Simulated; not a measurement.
## Cr2AgS4: which magnetic order is lowest

Wanted: the moments of Cr2AgS4 and the energy of each order that was tried.

Program: an electronic-structure code. Level of theory: LDA with U = 4.55 eV on Cr d; plane-wave spin-polarised DFT, collinear, default PAW files, self-consistent single point. Results are calculated unless marked as measured.

Report form: the programs' logs are mostly left out.

**1. The starting structure**

The structure is monoclinic, space group P2/m (No. 10). Conventional cell: a = 5.948 Å, b = 3.470 Å, c = 6.383 Å, α = 90.00°, β = 91.85°, γ = 90.00°. Nearest to Cr lie 6 S at 2.38 to 2.39 Å. Cr has 6 S at 2.40 Å nearest. Ag has 6 S at 2.67 to 2.77 Å nearest. S has 3 Cr at 2.38 to 2.40 Å and 1 Ag at 2.67 Å nearest. Nearest to S lie 3 Cr at 2.39 to 2.40 Å and 2 Ag at 2.77 Å. Farther neighbours and most contacts between anions are not listed.

**2. Run 1 (ferro ++)**

A self-consistent run from these starting moments shows which magnetic state they lead to.

All moments start parallel, the simplest order.

The input, input.yaml:

```yaml
crystal:
  lattice:
    - [5.94809, 0.0, 0.0]
    - [0.0, 3.469941, 0.0]
    - [-0.205691, 0.0, 6.37946]
  atoms:
    - { symbol: Cr, position: [0.5, 0.5, 0.0], spin: 3.0 }
    - { symbol: Cr, position: [0.0, 0.0, 0.0], spin: 3.0 }
    - { symbol: Ag, position: [0.0, 0.0, 0.5] }
    - { symbol: S, position: [0.330076, 0.0, 0.794046] }
    - { symbol: S, position: [0.82562, 0.5, 0.790981] }
    - { symbol: S, position: [0.17438, 0.5, 0.209019] }
    - { symbol: S, position: [0.669924, 0.0, 0.205954] }
magnetization:
  spin_polarized: true
kpoints:
  mp_grid: { grid: [4, 8, 4] }
hamiltonian:
  xc: lda
  hubbard:
    sites: [{ species: Cr, l: d, u_eff: 4.55 }]
    projectors: ortho-atomic
scf:
  occupations: { method: fermi_dirac, width: 0.05 }
checkpoint:
  write: ground.run
  compress: false
  write_wavefunctions: false
  write_every: 100000
```

Command:

```console
$ dft run input.yaml --threads 4 --pin off --max-ram 8192MiB --backend cpu --events-out ev --progress --plain --runs-dir out
```

Wall time 18 s (4 threads of Arm Neoverse V1, shared host); peak memory 0.86 GiB.

Site moment by atom:

```
atom  site moment (μB)
 Cr1              2.95
 Cr2              2.98
 Ag3             -0.08
  S4             -0.23
  S5             -0.23
  S6             -0.23
  S7             -0.23
```

The run ends ferromagnetic, with moments up to 2.98 μB.

**3. Start 2: antiferro +−**

Opposed moments come next; the k mesh has the same density, so that energies compare.

To compare like with like, the orbital state of the lowest run so far is carried over.

The input, input.yaml:

```yaml
crystal:
  lattice:
    - [5.94809, 0.0, 0.0]
    - [0.0, 3.469941, 0.0]
    - [-0.205691, 0.0, 6.37946]
  atoms:
    - { symbol: Cr, position: [0.5, 0.5, 0.0], spin: 3.0 }
    - { symbol: Cr, position: [0.0, 0.0, 0.0], spin: -3.0 }
    - { symbol: Ag, position: [0.0, 0.0, 0.5] }
    - { symbol: S, position: [0.330076, 0.0, 0.794046] }
    - { symbol: S, position: [0.82562, 0.5, 0.790981] }
    - { symbol: S, position: [0.17438, 0.5, 0.209019] }
    - { symbol: S, position: [0.669924, 0.0, 0.205954] }
magnetization:
  spin_polarized: true
kpoints:
  mp_grid: { grid: [4, 8, 4] }
hamiltonian:
  xc: lda
  hubbard:
    occupation_matrices:
      a0_more:
        matrix:
          - [0.9817, -0.0054, 0.0, -0.006, 0.0]
          - [-0.0054, 0.6874, 0.0, -0.1865, 0.0]
          - [0.0, 0.0, 0.6947, 0.0, 0.1956]
          - [-0.006, -0.1865, 0.0, 0.8547, 0.0]
          - [0.0, 0.0, 0.1956, 0.0, 0.8452]
      a0_less:
        matrix:
          - [0.0632, 0.0025, 0.0, 0.0014, 0.0]
          - [0.0025, 0.1878, 0.0, 0.0854, 0.0]
          - [0.0, 0.0, 0.1924, 0.0, -0.0894]
          - [0.0014, 0.0854, 0.0, 0.1286, 0.0]
          - [0.0, 0.0, -0.0894, 0.0, 0.1352]
      a1_more:
        matrix:
          - [0.9874, 0.0069, 0.0, 0.0063, 0.0]
          - [0.0069, 0.7109, 0.0, -0.1933, 0.0]
          - [0.0, 0.0, 0.6883, 0.0, 0.1872]
          - [0.0063, -0.1933, 0.0, 0.8373, 0.0]
          - [0.0, 0.0, 0.1872, 0.0, 0.8555]
      a1_less:
        matrix:
          - [0.0656, -0.0024, 0.0, -0.0027, 0.0]
          - [-0.0024, 0.1892, 0.0, 0.0924, 0.0]
          - [0.0, 0.0, 0.1886, 0.0, -0.0854]
          - [-0.0027, 0.0924, 0.0, 0.1327, 0.0]
          - [0.0, 0.0, -0.0854, 0.0, 0.1237]
    sites:
      - { site: 0, l: d, u_eff: 4.55, starting_ns: [{ spin: up, occupation_matrix: a0_more }, { spin: down, occupation_matrix: a0_less }] }
      - { site: 1, l: d, u_eff: 4.55, starting_ns: [{ spin: up, occupation_matrix: a1_less }, { spin: down, occupation_matrix: a1_more }] }
    projectors: ortho-atomic
scf:
  occupations: { method: fermi_dirac, width: 0.05 }
  lower_state_search: "off"
checkpoint:
  write: ground.run
  compress: false
  write_wavefunctions: false
  write_every: 100000
```

The job ended after 15 s (4 threads; peak memory 0.85 GiB; 58 s of CPU time).

Site moment by atom:

```
atom  site moment (μB)
 Cr1              2.89
 Cr2             -2.91
 Ag3              0.00
  S4             -0.02
  S5              0.05
  S6              0.05
  S7             -0.02
```

The run ends antiferromagnetic, with moments up to 2.91 μB, 18.4 meV an atom above the first run in free energy.

**4. Run 3 (antiferro q=(1/2,0,1/2) +−+−)**

Wavevectors q are in fractions of the reciprocal vectors of the first cell as typed.

To compare like with like, the orbital state of the lowest run so far is carried over.

This order needs a doubled cell of 14 atoms.

Edit input.yaml of step 3 so:

```diff
@@ -2,13 +2,20 @@
   lattice:
-    - [5.94809, 0.0, 0.0]
+    - [11.89618, 0.0, 0.0]
     - [0.0, 3.469941, 0.0]
-    - [-0.205691, 0.0, 6.37946]
+    - [5.742399, 0.0, 6.37946]
   atoms:
-    - { symbol: Cr, position: [0.5, 0.5, 0.0], spin: 3.0 }
-    - { symbol: Cr, position: [0.0, 0.0, 0.0], spin: -3.0 }
-    - { symbol: Ag, position: [0.0, 0.0, 0.5] }
-    - { symbol: S, position: [0.330076, 0.0, 0.794046] }
-    - { symbol: S, position: [0.82562, 0.5, 0.790981] }
-    - { symbol: S, position: [0.17438, 0.5, 0.209019] }
-    - { symbol: S, position: [0.669924, 0.0, 0.205954] }
+    - { symbol: Cr, position: [0.25, 0.5, 0.0], spin: 3.0 }
+    - { symbol: Cr, position: [0.75, 0.5, 0.0], spin: -3.0 }
+    - { symbol: Cr, position: [0.0, 0.0, 0.0], spin: 3.0 }
+    - { symbol: Cr, position: [0.5, 0.0, 0.0], spin: -3.0 }
+    - { symbol: Ag, position: [0.75, 0.0, 0.5] }
+    - { symbol: Ag, position: [0.25, 0.0, 0.5] }
+    - { symbol: S, position: [0.768015, 0.0, 0.794046] }
+    - { symbol: S, position: [0.268015, 0.0, 0.794046] }
+    - { symbol: S, position: [0.0173195, 0.5, 0.790981] }
+    - { symbol: S, position: [0.5173195, 0.5, 0.790981] }
+    - { symbol: S, position: [0.9826805, 0.5, 0.209019] }
+    - { symbol: S, position: [0.4826805, 0.5, 0.209019] }
+    - { symbol: S, position: [0.231985, 0.0, 0.205954] }
+    - { symbol: S, position: [0.731985, 0.0, 0.205954] }
 magnetization:
@@ -16,3 +23,3 @@
 kpoints:
-  mp_grid: { grid: [4, 8, 4] }
+  mp_grid: { grid: [2, 8, 4] }
 hamiltonian:
@@ -51,3 +58,5 @@
       - { site: 0, l: d, u_eff: 4.55, starting_ns: [{ spin: up, occupation_matrix: a0_more }, { spin: down, occupation_matrix: a0_less }] }
-      - { site: 1, l: d, u_eff: 4.55, starting_ns: [{ spin: up, occupation_matrix: a1_less }, { spin: down, occupation_matrix: a1_more }] }
+      - { site: 1, l: d, u_eff: 4.55, starting_ns: [{ spin: up, occupation_matrix: a0_less }, { spin: down, occupation_matrix: a0_more }] }
+      - { site: 2, l: d, u_eff: 4.55, starting_ns: [{ spin: up, occupation_matrix: a1_more }, { spin: down, occupation_matrix: a1_less }] }
+      - { site: 3, l: d, u_eff: 4.55, starting_ns: [{ spin: up, occupation_matrix: a1_less }, { spin: down, occupation_matrix: a1_more }] }
     projectors: ortho-atomic
```

Elapsed: 36 s, on 4 threads; peak memory 1.5 GiB.

Site moment by atom:

```
atom  site moment (μB)
 Cr1              2.93
 Cr2             -2.93
 Cr3              2.96
 Cr4             -2.96
 Ag5              0.01
 Ag6             -0.01
  S7              0.16
  S8             -0.16
  S9             -0.07
 S10              0.07
 S11             -0.16
 S12              0.16
 S13             -0.05
 S14              0.05
```

The run ends antiferromagnetic, with moments up to 2.96 μB, 9.32 meV an atom above the first run in free energy.

**5. Run 4 (antiferro q=(0,1/2,1/2) +−+−)**

To compare like with like, the orbital state of the lowest run so far is carried over.

This order needs a doubled cell of 14 atoms.

This run holds the same structure in another cell (a 11.896 → 5.948 Å, b 3.470 → 6.940 Å, c 8.583 → 7.265 Å, α 90.0 → 61.5°, β 48.0 → 91.6°).

input.yaml, the sections that differ from step 4:

```yaml
crystal:
  lattice:
    - [5.94809, 0.0, 0.0]
    - [0.0, 6.939882, 0.0]
    - [-0.205691, 3.469941, 6.37946]
  atoms:
    - { symbol: Cr, position: [0.5, 0.25, 0.0], spin: 3.0 }
    - { symbol: Cr, position: [0.5, 0.75, 0.0], spin: -3.0 }
    - { symbol: Cr, position: [0.0, 0.0, 0.0], spin: 3.0 }
    - { symbol: Cr, position: [0.0, 0.5, 0.0], spin: -3.0 }
    - { symbol: Ag, position: [0.0, 0.75, 0.5] }
    - { symbol: Ag, position: [0.0, 0.25, 0.5] }
    - { symbol: S, position: [0.330076, 0.602977, 0.794046] }
    - { symbol: S, position: [0.330076, 0.102977, 0.794046] }
    - { symbol: S, position: [0.82562, 0.8545095, 0.790981] }
    - { symbol: S, position: [0.82562, 0.3545095, 0.790981] }
    - { symbol: S, position: [0.17438, 0.1454905, 0.209019] }
    - { symbol: S, position: [0.17438, 0.6454905, 0.209019] }
    - { symbol: S, position: [0.669924, 0.897023, 0.205954] }
    - { symbol: S, position: [0.669924, 0.397023, 0.205954] }
kpoints:
  mp_grid: { grid: [4, 4, 4] }
# magnetization, hamiltonian, scf, checkpoint: as in step 4
```

Elapsed: 28 s, on 4 threads; peak memory 1.3 GiB; 1.8 min of CPU time.

The run ends antiferromagnetic, with moments up to 2.92 μB, 15.6 meV an atom above the first run in free energy.

**6. Order 5, typed as antiferro q=(1/2,1/2,0) +−+−**

To compare like with like, the orbital state of the lowest run so far is carried over.

The cell is doubled to 14 atoms to hold this order.

This run holds the same structure in another cell (a 5.948 → 11.896 Å, b 6.940 → 6.886 Å, c 7.265 → 6.383 Å, α 61.5 → 91.6°, β 91.6 → 91.8°, γ 90.0 → 30.3°).

input.yaml, the sections that differ from step 5:

```yaml
crystal:
  lattice:
    - [11.89618, 0.0, 0.0]
    - [5.94809, 3.469941, 0.0]
    - [-0.205691, 0.0, 6.37946]
  atoms:
    - { symbol: Cr, position: [0.0, 0.5, 0.0], spin: 3.0 }
    - { symbol: Cr, position: [0.5, 0.5, 0.0], spin: -3.0 }
    - { symbol: Cr, position: [0.0, 0.0, 0.0], spin: 3.0 }
    - { symbol: Cr, position: [0.5, 0.0, 0.0], spin: -3.0 }
    - { symbol: Ag, position: [0.0, 0.0, 0.5] }
    - { symbol: Ag, position: [0.5, 0.0, 0.5] }
    - { symbol: S, position: [0.165038, 0.0, 0.794046] }
    - { symbol: S, position: [0.665038, 0.0, 0.794046] }
    - { symbol: S, position: [0.16281, 0.5, 0.790981] }
    - { symbol: S, position: [0.66281, 0.5, 0.790981] }
    - { symbol: S, position: [0.83719, 0.5, 0.209019] }
    - { symbol: S, position: [0.33719, 0.5, 0.209019] }
    - { symbol: S, position: [0.334962, 0.0, 0.205954] }
    - { symbol: S, position: [0.834962, 0.0, 0.205954] }
kpoints:
  mp_grid: { grid: [2, 8, 4] }
# magnetization, hamiltonian, scf, checkpoint: as in step 5
```

Run time: 39 s. Hardware: 4 threads; peak memory 1.9 GiB.

The run ends antiferromagnetic, with moments up to 2.91 μB, 19.1 meV an atom above the first run in free energy.

**7. Order 6, typed as antiferro q=(0,0,1/2) +−−+**

To compare like with like, the orbital state of the lowest run so far is carried over.

The cell is doubled to 14 atoms to hold this order.

This run holds the same structure in another cell (a 11.896 → 5.948 Å, b 6.886 → 3.470 Å, c 6.383 → 12.766 Å, α 91.6 → 90.0°, γ 30.3 → 90.0°).

The input, input.yaml:

```yaml
crystal:
  lattice:
    - [5.94809, 0.0, 0.0]
    - [0.0, 3.469941, 0.0]
    - [-0.411382, 0.0, 12.75892]
  atoms:
    - { symbol: Cr, position: [0.5, 0.5, 0.0], spin: 3.0 }
    - { symbol: Cr, position: [0.5, 0.5, 0.5], spin: -3.0 }
    - { symbol: Cr, position: [0.0, 0.0, 0.0], spin: -3.0 }
    - { symbol: Cr, position: [0.0, 0.0, 0.5], spin: 3.0 }
    - { symbol: Ag, position: [0.0, 0.0, 0.25] }
    - { symbol: Ag, position: [0.0, 0.0, 0.75] }
    - { symbol: S, position: [0.330076, 0.0, 0.397023] }
    - { symbol: S, position: [0.330076, 0.0, 0.897023] }
    - { symbol: S, position: [0.82562, 0.5, 0.3954905] }
    - { symbol: S, position: [0.82562, 0.5, 0.8954905] }
    - { symbol: S, position: [0.17438, 0.5, 0.1045095] }
    - { symbol: S, position: [0.17438, 0.5, 0.6045095] }
    - { symbol: S, position: [0.669924, 0.0, 0.102977] }
    - { symbol: S, position: [0.669924, 0.0, 0.602977] }
magnetization:
  spin_polarized: true
kpoints:
  mp_grid: { grid: [4, 8, 2] }
hamiltonian:
  xc: lda
  hubbard:
    occupation_matrices:
      a0_more:
        matrix:
          - [0.9817, -0.0054, 0.0, -0.006, 0.0]
          - [-0.0054, 0.6874, 0.0, -0.1865, 0.0]
          - [0.0, 0.0, 0.6947, 0.0, 0.1956]
          - [-0.006, -0.1865, 0.0, 0.8547, 0.0]
          - [0.0, 0.0, 0.1956, 0.0, 0.8452]
      a0_less:
        matrix:
          - [0.0632, 0.0025, 0.0, 0.0014, 0.0]
          - [0.0025, 0.1878, 0.0, 0.0854, 0.0]
          - [0.0, 0.0, 0.1924, 0.0, -0.0894]
          - [0.0014, 0.0854, 0.0, 0.1286, 0.0]
          - [0.0, 0.0, -0.0894, 0.0, 0.1352]
      a1_more:
        matrix:
          - [0.9874, 0.0069, 0.0, 0.0063, 0.0]
          - [0.0069, 0.7109, 0.0, -0.1933, 0.0]
          - [0.0, 0.0, 0.6883, 0.0, 0.1872]
          - [0.0063, -0.1933, 0.0, 0.8373, 0.0]
          - [0.0, 0.0, 0.1872, 0.0, 0.8555]
      a1_less:
        matrix:
          - [0.0656, -0.0024, 0.0, -0.0027, 0.0]
          - [-0.0024, 0.1892, 0.0, 0.0924, 0.0]
          - [0.0, 0.0, 0.1886, 0.0, -0.0854]
          - [-0.0027, 0.0924, 0.0, 0.1327, 0.0]
          - [0.0, 0.0, -0.0854, 0.0, 0.1237]
    sites:
      - { site: 0, l: d, u_eff: 4.55, starting_ns: [{ spin: up, occupation_matrix: a0_more }, { spin: down, occupation_matrix: a0_less }] }
      - { site: 1, l: d, u_eff: 4.55, starting_ns: [{ spin: up, occupation_matrix: a0_less }, { spin: down, occupation_matrix: a0_more }] }
      - { site: 2, l: d, u_eff: 4.55, starting_ns: [{ spin: up, occupation_matrix: a1_less }, { spin: down, occupation_matrix: a1_more }] }
      - { site: 3, l: d, u_eff: 4.55, starting_ns: [{ spin: up, occupation_matrix: a1_more }, { spin: down, occupation_matrix: a1_less }] }
    projectors: ortho-atomic
scf:
  occupations: { method: fermi_dirac, width: 0.05 }
  lower_state_search: "off"
checkpoint:
  write: ground.run
  compress: false
  write_wavefunctions: false
  write_every: 100000
```

It took 20 s on 4 threads; peak memory 1.6 GiB.

The run ends antiferromagnetic, with moments up to 2.91 μB, 18.1 meV an atom above the first run in free energy.

**8. Energies of the orders**

Lowest of the starts tried; no proof of the ground state. Ranking, by row:

```
                 typed order        final state  order kept  energy over the lowest (meV an atom)  energy (meV a magnetic atom)  largest moment (μB)  net moment (μB a cell)  atoms
                    ferro ++      ferromagnetic         yes                                     0                             0                2.976                   5.458      7
antiferro q=(1/2,0,1/2) +-+-  antiferromagnetic         yes                                 9.321                         32.62                2.956                       0     14
antiferro q=(0,1/2,1/2) +-+-  antiferromagnetic         yes                                 15.65                         54.77                2.925                       0     14
  antiferro q=(0,0,1/2) +--+  antiferromagnetic         yes                                 18.14                         63.47                 2.91                       0     14
                antiferro +-  antiferromagnetic         yes                                  18.4                          64.4                2.911                    0.08      7
antiferro q=(1/2,1/2,0) +-+-  antiferromagnetic         yes                                 19.07                         66.75                2.911                       0     14
```

**9. Do the couplings give these energies?**

Couplings from a run on the lowest state (constrained moments), for some of the shells:

```
 pair  distance (Å)  mean J (meV)  range within the shell (meV)
Cr–Cr          3.44          6.37                             0
Cr–Cr          3.47          6.79                          0.45
Cr–Cr          5.95          1.12                          0.16
Cr–Cr          5.99          1.01                             0
Cr–Cr          6.38         0.159                          0.45
Cr–Cr          6.89        -0.771                          0.29
Cr–Cr          6.94        -0.679                          0.14
Cr–Cr          7.17         0.183                             0
```

With E = −Σ J e·e over ordered pairs, summed pair by pair out to 11.90 Å, the orders cost (meV a magnetic atom):

```
                 typed order  self-consistent  from the couplings
                    ferro ++              0.0                 0.0
antiferro q=(1/2,0,1/2) +-+-             32.6                33.4
antiferro q=(0,1/2,1/2) +-+-             54.8                56.0
  antiferro q=(0,0,1/2) +--+             63.5                63.5
                antiferro +-             64.4                64.8
antiferro q=(1/2,1/2,0) +-+-             66.8                68.2
```

**10. Summary of results**

- lowest state found: ferromagnetic (typed ferro ++)
- largest site moment in that state: 2.98 μB
- net moment a cell in that state: 5.46 μB
- next state: antiferromagnetic, 32.6 meV a magnetic atom higher

What this shows: Of the runs that finished, the ferromagnetic state from the start «ferro ++» lies lowest, with moments up to 2.98 μB, 33 meV a magnetic atom below the next, an antiferromagnetic state. The moments on Cr change by no more than 3 % between the orders, so they keep their size. The couplings rank the orders as the self-consistent runs do; the largest miss is 1.43 meV, on an order at 66.8 meV.

Caveats: Only free energies at a smearing of 0.05 eV are compared; with states at the Fermi level the differences shift at zero width. Only the starts of this study were tried, which is no proof of the ground state: further patterns and wavevectors are not in the ranking. The cell is a computed entry of a database, at its computed volume; whether it is the phase that this substance takes at low temperature was not checked, so the results belong to this structure alone. This state has no gap, for one spin at least. Whether the real crystal is a metal was not checked: correlation or a distortion that this level or cell lacks can open a gap in such compounds, and a U can create order in a metal.

[Logs and program files are shortened in this print: banners, set-up blocks, solver, clock and traceback lines can be left out without a mark of their own.]

[Logs are printed without paths, hosts, clocks, repeated set-up lines and the standing remarks that a program may print on its own settings, such as how far it seeks lower states.]

[Hosts, paths, dates, database ids (printed as entryN), source tags and the programs' standing remarks are cut or masked in the printed files.]

[Where a cell is said to come from a database of computed structures, the database is the Materials Project.]
